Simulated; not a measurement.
## HfO2 (model structure): what the settings do to the optical spectrum

Settings are changed, step by step, from a base run on HfO2 (model structure). The cell was made here by substitution or stacking, whether or not such a phase is known.

Calculated with an electronic-structure code; DFT, PBE, plane-wave PAW, default files, scalar-relativistic, independent-particle optical response without local fields.

This is a report of a sequence of runs, with most program output left out.

## (1) The starting structure

The cell holds 3 atoms: 1 Hf and 2 O. Its edges and angles: a = 3.133 Å, b = 3.133 Å, c = 27.849 Å, α = 90.0°, β = 90.0°, γ = 60.0°. All Ti replaced by Hf in a single layer of TiO2. Vacuum lies along c. The height across the vacuum is the one that the program set for its solve, not the one typed.

## (2) Relaxation

Spectra hang on bond lengths, so the cell is first brought to its minimum.

This step: DFT, PBE, plane-wave PAW, default files, scalar-relativistic, relaxation.

Input file input.yaml:

```yaml
crystal:
  lattice:
    - [3.13311426, 0.0, 0.0]
    - [1.56655713, 2.71335655, 0.0]
    - [0.0, 0.0, 17.93527014]
  atoms:
    - { symbol: Hf, position: [0.33333333, 0.33333333, 0.5] }
    - { symbol: O, position: [0.0, 0.0, 0.55644585] }
    - { symbol: O, position: [0.66666667, 0.66666667, 0.44355415] }
  periodic: [true, true, false]
kpoints:
  mp_grid: { grid: [10, 10, 1] }
scf:
  occupations: { method: fermi_dirac, width: 0.05 }
hamiltonian:
  xc: pbe
  pseudopotentials: { kind: paw }
output:
  forces: true
  stress: true
relax:
  f_tol: 0.02
  max_steps: 50
  cell: {}
```

On the command line:

```bash
$ dft run input.yaml --threads 4 --pin off --max-ram 8192MiB --backend cpu --events-out ev --progress --plain --runs-dir out
```

The job ended after 7.7 s (4 threads of Intel Xeon Platinum 8375C at 2.90GHz (Ice Lake), shared host; peak memory 0.64 GiB).

With the open boundary the program solves in a cell lengthened to 27.8 Å along the normal; volumes below are of that cell.

Step by step:

| step | energy less that of the first step (eV) | largest force component (eV/Å) | volume (Å³) |
| --- | --- | --- | --- |
| 1 | 0.0000 | 0.2658 | 236.76 |
| 2 | -0.1216 | 0.3896 | 259.14 |
| 3 | -0.1459 | 0.0118 | 254.38 |
| 4 | -0.1461 | 0.0017 | 254.07 |
| 5* | -0.1656 | 0.0018 | 254.07 |
| 6 | -0.1654 | 0.0014 | 254.98 |
| 7* | -0.1661 | 0.0010 | 254.98 |

Relaxation steps marked * repeat the geometry before them on a plane-wave basis chosen anew for their cell, so energy and pressure can jump there.

The run keeps the 12 symmetry operations that it works with, so distortions that break them were not tested.

| cell as run | before | after | change |
| --- | --- | --- | --- |
| a (Å) | 3.133 | 3.251 | +3.8 % |
| b (Å) | 3.133 | 3.251 | +3.8 % |

The atoms that moved most (Å, along periodic axes as changes of fractional coordinates times the final cell, across vacuum about the mean position):

| atom | dx | dy | dz | length |
| --- | --- | --- | --- | --- |
| O2 | 0.000 | 0.000 | -0.042 | 0.042 |
| O3 | 0.000 | 0.000 | 0.042 | 0.042 |

The relaxed structure:

```xyz
3
Lattice="3.2515 0.0000 0.0000 1.6257 2.8159 0.0000 0.0000 0.0000 27.8495" Properties=species:S:1:pos:R:3
Hf    1.6257    0.9386    8.9676
O     0.0000    0.0000    9.9377
O     3.2515    1.8773    7.9975
```

The relaxation ends with a largest force component of 0.0010 eV/Å.

## (3) Spectrum

With the density converged, the vertical transitions are summed over the zone.

This step: DFT, PBE, plane-wave PAW, default files, scalar-relativistic, independent-particle optical response without local fields.

Input file input.yaml:

```yaml
crystal:
  lattice:
    - [3.2514946141, 0.0, 0.0]
    - [1.6257473071, 2.8158769361, 0.0]
    - [0.0, 0.0, 16.94]
  atoms:
    - { symbol: Hf, position: [0.3333333333, 0.3333333333, 0.5] }
    - { symbol: O, position: [0.0, 0.0, 0.5572660221] }
    - { symbol: O, position: [0.6666666667, 0.6666666667, 0.4427339779] }
kpoints:
  mp_grid: { grid: [9, 9, 1] }
scf:
  occupations: { method: fixed }
hamiltonian:
  xc: pbe
  pseudopotentials: { kind: paw }
output:
  optics:
    e_range: [0, 15]
    de: 0.05
    sigma: 0.1
    nscf_kmesh: { grid: [18, 18, 1] }
    bands: { spectra_wanted_up_to: 15 }
```

It took 12 s on 4 threads; peak memory 1 GiB.

Numbers from this step:

* static polarisability along x: 1.452 Å
* onset (0.5 % absorbance, or the direct gap if higher): 5.050 eV
* strongest absorbance peak: 9.514 eV
* peak absorbance: 16.64 %
* least direct gap on the mesh: 5.050 eV
* bands summed: 45
* spectra valid up to: 18.95 eV
* program's estimate of the k-sum error in Im epsilon: 0.08 %
* electrons in the f-sum: 15.91

The absorbance of the free sheet, E ∥ x or y has structure finer than the step of the table below, so its rows give means over 0.5 eV, whole bins alone (the curve runs from 0 to 15 eV). Peaks (eV: height): 5.90: 15.7, 8.05: 13.9, 8.95: 11.9, 9.50: 16.6, 10.50: 15.2, 10.90: 14.8, 12.80: 8.78.

Absorbance of the free sheet, E ∥ x or y against photon energy; means over each step:

photon energy (eV), absorbance of the free sheet, E ∥ x or y (%) and a bar:
```
      4.5        0.0 
      5.0        0.7 ##
      5.5        8.3 ###################
      6.0       13.4 ##############################
      6.5        8.7 ###################
      7.0        4.4 ##########
      7.5        5.1 ############
      8.0       11.6 ##########################
      8.5        8.3 ##################
      9.0       11.0 #########################
      9.5       12.1 ###########################
     10.0        9.3 #####################
     10.5       12.7 ############################
     11.0       13.4 ##############################
     11.5        9.4 #####################
     12.0        7.8 ##################
     12.5        6.0 #############
     13.0        5.5 ############
     13.5        3.4 ########
     14.0        3.4 ########
     14.5        3.4 ########
```

## (4) Coarser mesh, 6×6×1

A change of the response mesh tests the sum over the zone.

input.yaml, as its differences from that of step 3:

```diff
@@ -21,3 +21,3 @@
     sigma: 0.1
-    nscf_kmesh: { grid: [18, 18, 1] }
+    nscf_kmesh: { grid: [6, 6, 1] }
     bands: { spectra_wanted_up_to: 15 }
```

Elapsed: 4.7 s, on 4 threads; peak memory 0.77 GiB.

Numbers from this step:

```
onset (0.5 % absorbance, or the direct gap if higher) : 5.068 eV
strongest absorbance peak                             : 9.513 eV
least direct gap on the mesh                          : 5.068 eV
program's estimate of the k-sum error in Im epsilon   : 0.24 %
electrons in the f-sum                                : 15.93
```

The runs together. Table of absorbance of the free sheet by photon energy; read off at these points:

| photon energy (eV) | base run (%) | coarser mesh, 6×6×1 (%) |
| --- | --- | --- |
| 4.50 | 0 | 0 |
| 5.00 | 0.208 | 0.210 |
| 5.50 | 8.18 | 8.18 |
| 5.90 | 15.7 | 15.7 |
| 6.00 | 12.9 | 12.9 |
| 6.50 | 9.11 | 9.11 |
| 7.00 | 4.06 | 4.07 |
| 7.50 | 3.95 | 3.95 |
| 8.00 | 13.6 | 13.6 |
| 8.50 | 7.53 | 7.54 |
| 9.00 | 11.8 | 11.8 |
| 9.50 | 16.6 | 16.6 |
| 10.00 | 9.15 | 9.16 |
| 10.50 | 15.2 | 15.1 |
| 10.90 | 14.8 | 14.8 |
| 11.00 | 13.9 | 13.9 |
| 11.50 | 8.65 | 8.66 |
| 12.00 | 7.63 | 7.64 |
| 12.50 | 5.17 | 5.18 |
| 13.00 | 4.45 | - |
| 13.50 | 3.48 | - |
| 14.00 | 3.68 | - |
| 14.50 | 3.43 | - |
| 15.00 | 5.69 | - |

The static polarisability stays at 1.45 Å, the least direct gap goes from 5.05 to 5.07 eV, the onset goes from 5.05 to 5.07 eV and the strongest peak stays at 9.51 eV, in 38 % of the base run's time.

## (5) Open boundary along the normal

Images of the sheet along the normal can still act on each other, so their distance or their coupling is changed.

input.yaml, as its differences from that of step 4:

```diff
@@ -9,2 +9,3 @@
     - { symbol: O, position: [0.6666666667, 0.6666666667, 0.4427339779] }
+  periodic: [true, true, false]
 kpoints:
@@ -21,3 +22,3 @@
     sigma: 0.1
-    nscf_kmesh: { grid: [6, 6, 1] }
+    nscf_kmesh: { grid: [18, 18, 1] }
     bands: { spectra_wanted_up_to: 15 }
```

The job ended after 20 s (4 threads; peak memory 1.4 GiB; 76 s of CPU time).

Numbers from this step:

```
onset (0.5 % absorbance, or the direct gap if higher) : 5.050 eV
strongest absorbance peak                             : 5.886 eV
peak absorbance                                       : 15.77 %
least direct gap on the mesh                          : 5.050 eV
bands summed                                          : 53
spectra valid up to                                   : 19.17 eV
program's estimate of the k-sum error in Im epsilon   : 0.08 %
electrons in the f-sum                                : 15.90
```

The absorbance of the free sheet has structure finer than the step of the table below, so its rows give means over 0.5 eV, whole bins alone (the curve runs from 0 to 15 eV). Peaks (eV: height): base run 5.90: 15.7, 8.05: 13.9, 8.95: 11.9, 9.50: 16.6, 10.50: 15.2, 10.90: 14.8, 12.80: 8.78; open boundary along the normal 5.90: 15.7, 7.30: 6.16, 8.05: 13.8, 8.95: 12.4, 9.50: 14.0, 10.50: 15.3, 12.80: 8.28.

The runs together. Absorbance of the free sheet against photon energy; means over each step:

| photon energy (eV) | base run (%) | open boundary along the normal (%) |
| --- | --- | --- |
| 4.5 | 0 | 0 |
| 5.0 | 0.714 | 0.713 |
| 5.5 | 8.34 | 8.34 |
| 6.0 | 13.4 | 13.4 |
| 6.5 | 8.69 | 8.69 |
| 7.0 | 4.41 | 4.41 |
| 7.5 | 5.14 | 5.19 |
| 8.0 | 11.6 | 11.5 |
| 8.5 | 8.26 | 8.21 |
| 9.0 | 11.0 | 11.4 |
| 9.5 | 12.1 | 11.3 |
| 10.0 | 9.26 | 9.77 |
| 10.5 | 12.7 | 13.3 |
| 11.0 | 13.4 | 12.7 |
| 11.5 | 9.38 | 9.51 |
| 12.0 | 7.84 | 8.04 |
| 12.5 | 6.01 | 5.68 |
| 13.0 | 5.53 | 5.65 |
| 13.5 | 3.45 | 3.59 |
| 14.0 | 3.40 | 3.55 |
| 14.5 | 3.36 | 3.18 |

The static polarisability stays at 1.45 Å, the least direct gap stays at 5.05 eV, the onset stays at 5.05 eV and the strongest peak, at 9.51 eV before, now lies at 5.89 eV (another peak of like height takes the lead), at 1.6 times the base run's time.

## (6) Another setting tried

In this try the input is made faulty on purpose, to show what that does.

input.yaml, as its differences from that of step 5:

```diff
@@ -9,3 +9,2 @@
     - { symbol: O, position: [0.6666666667, 0.6666666667, 0.4427339779] }
-  periodic: [true, true, false]
 kpoints:
@@ -14,2 +13,3 @@
   occupations: { method: fixed }
+  max_iter: 60
 hamiltonian:
@@ -24 +24,2 @@
     bands: { spectra_wanted_up_to: 15 }
+    nbands: true
```

Run time: 0.02 s. Hardware: 4 threads; peak memory 0.031 GiB.

The run ended with an error.

The program's message: “Error: YAML parse error: error: line 25 column 5: unknown field `nbands`, expected one of e_range, de, sigma, scheme, scissors, drude_damping, nscf_kmesh, kdotp_interpolation, bands, direct_gap_floor, …”

The change that led to it: output.optics.nbands = true.

The cure is to go back to the base run's input.

## (7) Spin-orbit coupling

Spin-orbit coupling splits p, d and f bands, most on heavy atoms, and doubles the states to solve for.

This step: DFT, PBE, plane-wave PAW, default files, with spin-orbit coupling, independent-particle optical response without local fields.

input.yaml, as its differences from that of step 6:

```diff
@@ -13,6 +13,8 @@
   occupations: { method: fixed }
-  max_iter: 60
 hamiltonian:
   xc: pbe
-  pseudopotentials: { kind: paw }
+  pseudopotentials: { kind: paw_fr }
+magnetization:
+  noncollinear: true
+  spin_orbit: true
 output:
@@ -24,2 +26 @@
     bands: { spectra_wanted_up_to: 15 }
-    nbands: true
```

It took 81 s on 4 threads; peak memory 1.7 GiB.

This step gave:

- static polarisability along x: 1.450 Å
- onset (0.5 % absorbance, or the direct gap if higher): 5.040 eV
- strongest absorbance peak: 9.536 eV
- peak absorbance: 17.01 %
- least direct gap on the mesh: 5.040 eV
- bands summed: 88
- spectra valid up to: 18.87 eV
- electrons in the f-sum: 15.76

The absorbance of the free sheet has structure finer than the step of the table below, so its rows give means over 0.5 eV, whole bins alone (the curve runs from 0 to 15 eV). Peaks (eV: height): base run 5.90: 15.7, 8.05: 13.9, 8.95: 11.9, 9.50: 16.6, 10.50: 15.2, 10.90: 14.8, 12.80: 8.78; spin-orbit coupling 5.85: 15.7, 7.95: 12.7, 8.95: 11.6, 9.55: 16.9, 10.55: 14.6, 11.00: 14.2, 12.85: 8.24.

The runs together. Table of absorbance of the free sheet by photon energy; means over each step:

| photon energy (eV) | base run (%) | spin-orbit coupling (%) |
| --- | --- | --- |
| 4.5 | 0 | 0 |
| 5.0 | 0.714 | 0.980 |
| 5.5 | 8.34 | 8.32 |
| 6.0 | 13.4 | 13.3 |
| 6.5 | 8.69 | 8.50 |
| 7.0 | 4.41 | 4.67 |
| 7.5 | 5.14 | 4.98 |
| 8.0 | 11.6 | 11.2 |
| 8.5 | 8.26 | 8.26 |
| 9.0 | 11.0 | 10.7 |
| 9.5 | 12.1 | 12.2 |
| 10.0 | 9.26 | 9.33 |
| 10.5 | 12.7 | 12.6 |
| 11.0 | 13.4 | 13.1 |
| 11.5 | 9.38 | 9.59 |
| 12.0 | 7.84 | 7.98 |
| 12.5 | 6.01 | 5.93 |
| 13.0 | 5.53 | 5.85 |
| 13.5 | 3.45 | 3.57 |
| 14.0 | 3.40 | 4.03 |
| 14.5 | 3.36 | 3.68 |

The static polarisability stays at 1.45 Å, the least direct gap hardly moves (5.050 to 5.040 eV), the onset hardly moves (5.050 to 5.040 eV) and the strongest peak goes from 9.51 to 9.54 eV, at 6.5 times the base run's time.

## (8) Settings drawn wide

A setting or two is moved away from the usual value to see whether the spectrum cares.

This step: DFT, RPBE, plane-wave PAW, default files, scalar-relativistic, independent-particle optical response without local fields.

input.yaml, as its differences from that of step 7:

```diff
@@ -14,7 +14,4 @@
 hamiltonian:
-  xc: pbe
-  pseudopotentials: { kind: paw_fr }
-magnetization:
-  noncollinear: true
-  spin_orbit: true
+  xc: rpbe
+  pseudopotentials: { kind: paw }
 output:
```

Elapsed: 12 s, on 4 threads; peak memory 0.99 GiB.

Read-outs, printed or worked out from the files:

| Quantity | Value |
| --- | --- |
| static polarisability along x | 1.421 Å |
| onset (0.5 % absorbance, or the direct gap if higher) | 5.122 eV |
| strongest absorbance peak | 9.525 eV |
| peak absorbance | 16.58 % |
| least direct gap on the mesh | 5.122 eV |
| bands summed | 45 |
| spectra valid up to | 18.83 eV |
| electrons in the f-sum | 15.84 |

The absorbance of the free sheet has structure finer than the step of the table below, so its rows give means over 0.25 eV, whole bins alone (the curve runs from 0 to 15 eV). Peaks (eV: height): base run 5.900: 15.7, 8.050: 13.9, 8.950: 11.9, 9.500: 16.6, 10.500: 15.2, 10.900: 14.8, 12.800: 8.78; settings drawn wide 5.950: 15.3, 8.100: 13.3, 9.000: 11.7, 9.550: 16.4, 10.550: 15.2, 12.700: 8.98.

The runs together. The absorbance of the free sheet by photon energy; means over each step:

| photon energy (eV) | base run (%) | settings drawn wide (%) |
| --- | --- | --- |
| 4.75 | 9.2e-4 | 3.4e-5 |
| 5.00 | 0.381 | 0.117 |
| 5.25 | 3.32 | 2.06 |
| 5.50 | 8.34 | 6.77 |
| 5.75 | 13.3 | 11.8 |
| 6.00 | 13.3 | 13.9 |
| 6.25 | 12.2 | 11.8 |
| 6.50 | 9.05 | 10.8 |
| 6.75 | 4.01 | 4.84 |
| 7.00 | 4.17 | 3.68 |
| 7.25 | 5.95 | 5.76 |
| 7.50 | 4.25 | 5.87 |
| 7.75 | 8.22 | 7.30 |
| 8.00 | 12.8 | 11.4 |
| 8.25 | 8.96 | 9.60 |
| 8.50 | 7.77 | 7.08 |
| 8.75 | 10.4 | 9.55 |
| 9.00 | 11.5 | 11.3 |
| 9.25 | 9.49 | 9.94 |
| 9.50 | 14.4 | 14.7 |
| 9.75 | 9.84 | 10.2 |
| 10.00 | 9.15 | 9.14 |
| 10.25 | 10.4 | 10.3 |
| 10.50 | 14.0 | 14.2 |
| 10.75 | 12.8 | 13.9 |
| 11.00 | 13.8 | 13.2 |
| 11.25 | 11.9 | 12.0 |
| 11.50 | 8.94 | 9.08 |
| 11.75 | 8.52 | 8.76 |
| 12.00 | 7.79 | 7.81 |
| 12.25 | 6.32 | 6.20 |
| 12.50 | 5.37 | 6.13 |
| 12.75 | 7.88 | 7.98 |
| 13.00 | 4.91 | 4.49 |
| 13.25 | 3.83 | 3.98 |
| 13.50 | 3.44 | 3.41 |
| 13.75 | 3.23 | 3.18 |
| 14.00 | 3.57 | 3.56 |
| 14.25 | 3.22 | 3.17 |
| 14.50 | 3.39 | 3.10 |
| 14.75 | 3.80 | 3.38 |

The static polarisability goes from 1.45 to 1.42 Å, the least direct gap goes from 5.05 to 5.12 eV, the onset goes from 5.05 to 5.12 eV and the strongest peak hardly moves (9.514 to 9.525 eV), at about the same cost.

## (9) Runs side by side

Missteps, static runs and runs along another axis are left out of this table.

Times are for 4 threads of Intel Xeon Platinum 8375C at 2.90GHz (Ice Lake), shared host. Results by setting:

| no. | run | strongest absorbance peak (eV) | static polarisability along x (Å) | onset (0.5 % absorbance, or the direct gap if higher) (eV) | time | memory (GiB) |
| --- | --- | --- | --- | --- | --- | --- |
| 1 | spectrum | 9.514 | 1.452 | 5.050 | 12 s | 1.0 |
| 2 | coarser mesh, 6×6×1 | 9.513 | 1.452 | 5.068 | 4.7 s | 0.77 |
| 3 | open boundary along the normal | 5.886 | 1.452 | 5.050 | 20 s | 1.4 |
| 4 | spin-orbit coupling | 9.536 | 1.450 | 5.040 | 81 s | 1.7 |
| 5 | settings drawn wide | 9.525 | 1.421 | 5.122 | 12 s | 0.99 |

## (10) What came out

```yaml
static_polarisability_along_x: 1.45 Å
onset_0p5_absorbance_or_the_direct_gap_if_higher: 5.05 eV
strongest_absorbance_peak: 9.51 eV
peak_absorbance: 16.6 %
```

The static polarisability, missteps apart, moves most in “settings drawn wide” (-2 %). It changes by under 1 % in “spin-orbit coupling”, “coarser mesh, 6×6×1” and “open boundary along the normal”. In the base run the highest peak of the absorbance is 16.6 % of normally incident light, at 9.51 eV (E ∥ x, up to 15 eV). Excitons and phonon-assisted transitions are missing, and so are local fields; PBE gaps are as a rule too small, which pulls the onset down and the polarisability up. In the base run ε includes the program's bounded estimate of what the bands above those summed add. Spin-orbit coupling is left out of the base run although heavy atoms are present. In the base run the cell is 16.9 Å high, and the in-plane polarisability is (ε − 1) times that height over 4π; a run in another cell uses its own height.

[Logs are printed without paths, hosts, clocks, repeated set-up lines and the standing remarks that a program may print on its own settings, such as how far it seeks lower states.]

[Hosts, paths, dates, database ids (printed as entryN), source tags and the programs' standing remarks are cut or masked in the printed files.]
